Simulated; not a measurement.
## Y (P6_3/mmc, 2 atoms in the cell): free strain along a against strain, fitted and tested on a withheld row

System: Y (P6_3/mmc, 2 atoms in the cell), 2 Y in the cell. From the study “Y (P6_3/mmc, 2 atoms in the cell): modes against uniaxial strain along c”.

Method: DFT LDA, scalar-relativistic, plane waves, PAW; PAW set soft_1. Settings shared by all rows: cutoff 420 eV, 15×15×8 k-mesh. The PAW files were made for PBE; the program adapts parts of them to the functional of the run, but their partial waves stay those of PBE, an approximation that was not tested in this session. Only the zone centre was solved, so an instability at another wavevector cannot show here.

Stress is positive in compression; energies are extrapolated to zero smearing, and E0 is that at rest; the edges not held and the atoms are relaxed in each cell; all runs use 15×15×8 k points and Methfessel-Paxton smearing of 0.2 eV.

The table, with one value held back:

| strain (%) | free strain along a (%) |
| --- | --- |
| -4 | 1.062 |
| -3 | 0.795 |
| -2 | 0.529 |
| -1 | 0.270 |
| 0 | 0.000 |
| 1 | -0.274 |
| 2 | -0.551 |
| 3 | -0.830 |
| 4 | ? |

What free strain along a should the row at strain = 4 % hold? Fit a suitable law to the other rows.

**Law.** A free edge answers a strain in proportion at first, so a cubic holds the ratio and its change. In symbols, y = c0 + c1 x + c2 x² + c3 x³, both in %, with free strain along a in %.

**Fit.** Least squares on 8 rows gives c0 = -0.0014199, c1 = -0.26937, c2 = -0.0017846 and c3 = -2.0960e-4.

| strain (%) | computed | fit | computed − fit |
| --- | --- | --- | --- |
| -4 | 1.062 | 1.0609 | 0.0011 |
| -3 | 0.795 | 0.7963 | -0.0013 |
| -2 | 0.529 | 0.5319 | -0.0029 |
| -1 | 0.270 | 0.2664 | 0.0036 |
| 0 | 0.000 | -0.0014 | 0.0014 |
| 1 | -0.274 | -0.2728 | -0.0012 |
| 2 | -0.551 | -0.5490 | -0.0020 |
| 3 | -0.830 | -0.8313 | 0.0013 |

At zero strain the ratio is −c1 = 0.269, the Poisson ratio for this pair of directions.

**Prediction.** At strain = 4 % the law predicts -1.1209 %. The computed value is -1.106 %, 0.0149 above the prediction (1.3 % of it). The row lies beyond the fitted rows, so this is an extrapolation. The miss is 7.3 times the rms residual of the fit, 0.0020.

Wall times in the study that this comes from, which may hold more runs than are used here (LDA, Y, 2 atoms, k-mesh 15×15×8, cutoff 420 eV), all on 4 threads of AMD EPYC (Zen 3), shared host:

| run | runs | wall time |
| --- | --- | --- |
| cell relaxation | 11 | 7 to 30 s each |
| DFPT phonons | 9 | 35 to 46 s each |

[Hosts, paths, dates, database ids (printed as entryN), source tags and the programs' standing remarks are cut or masked in the printed files.]
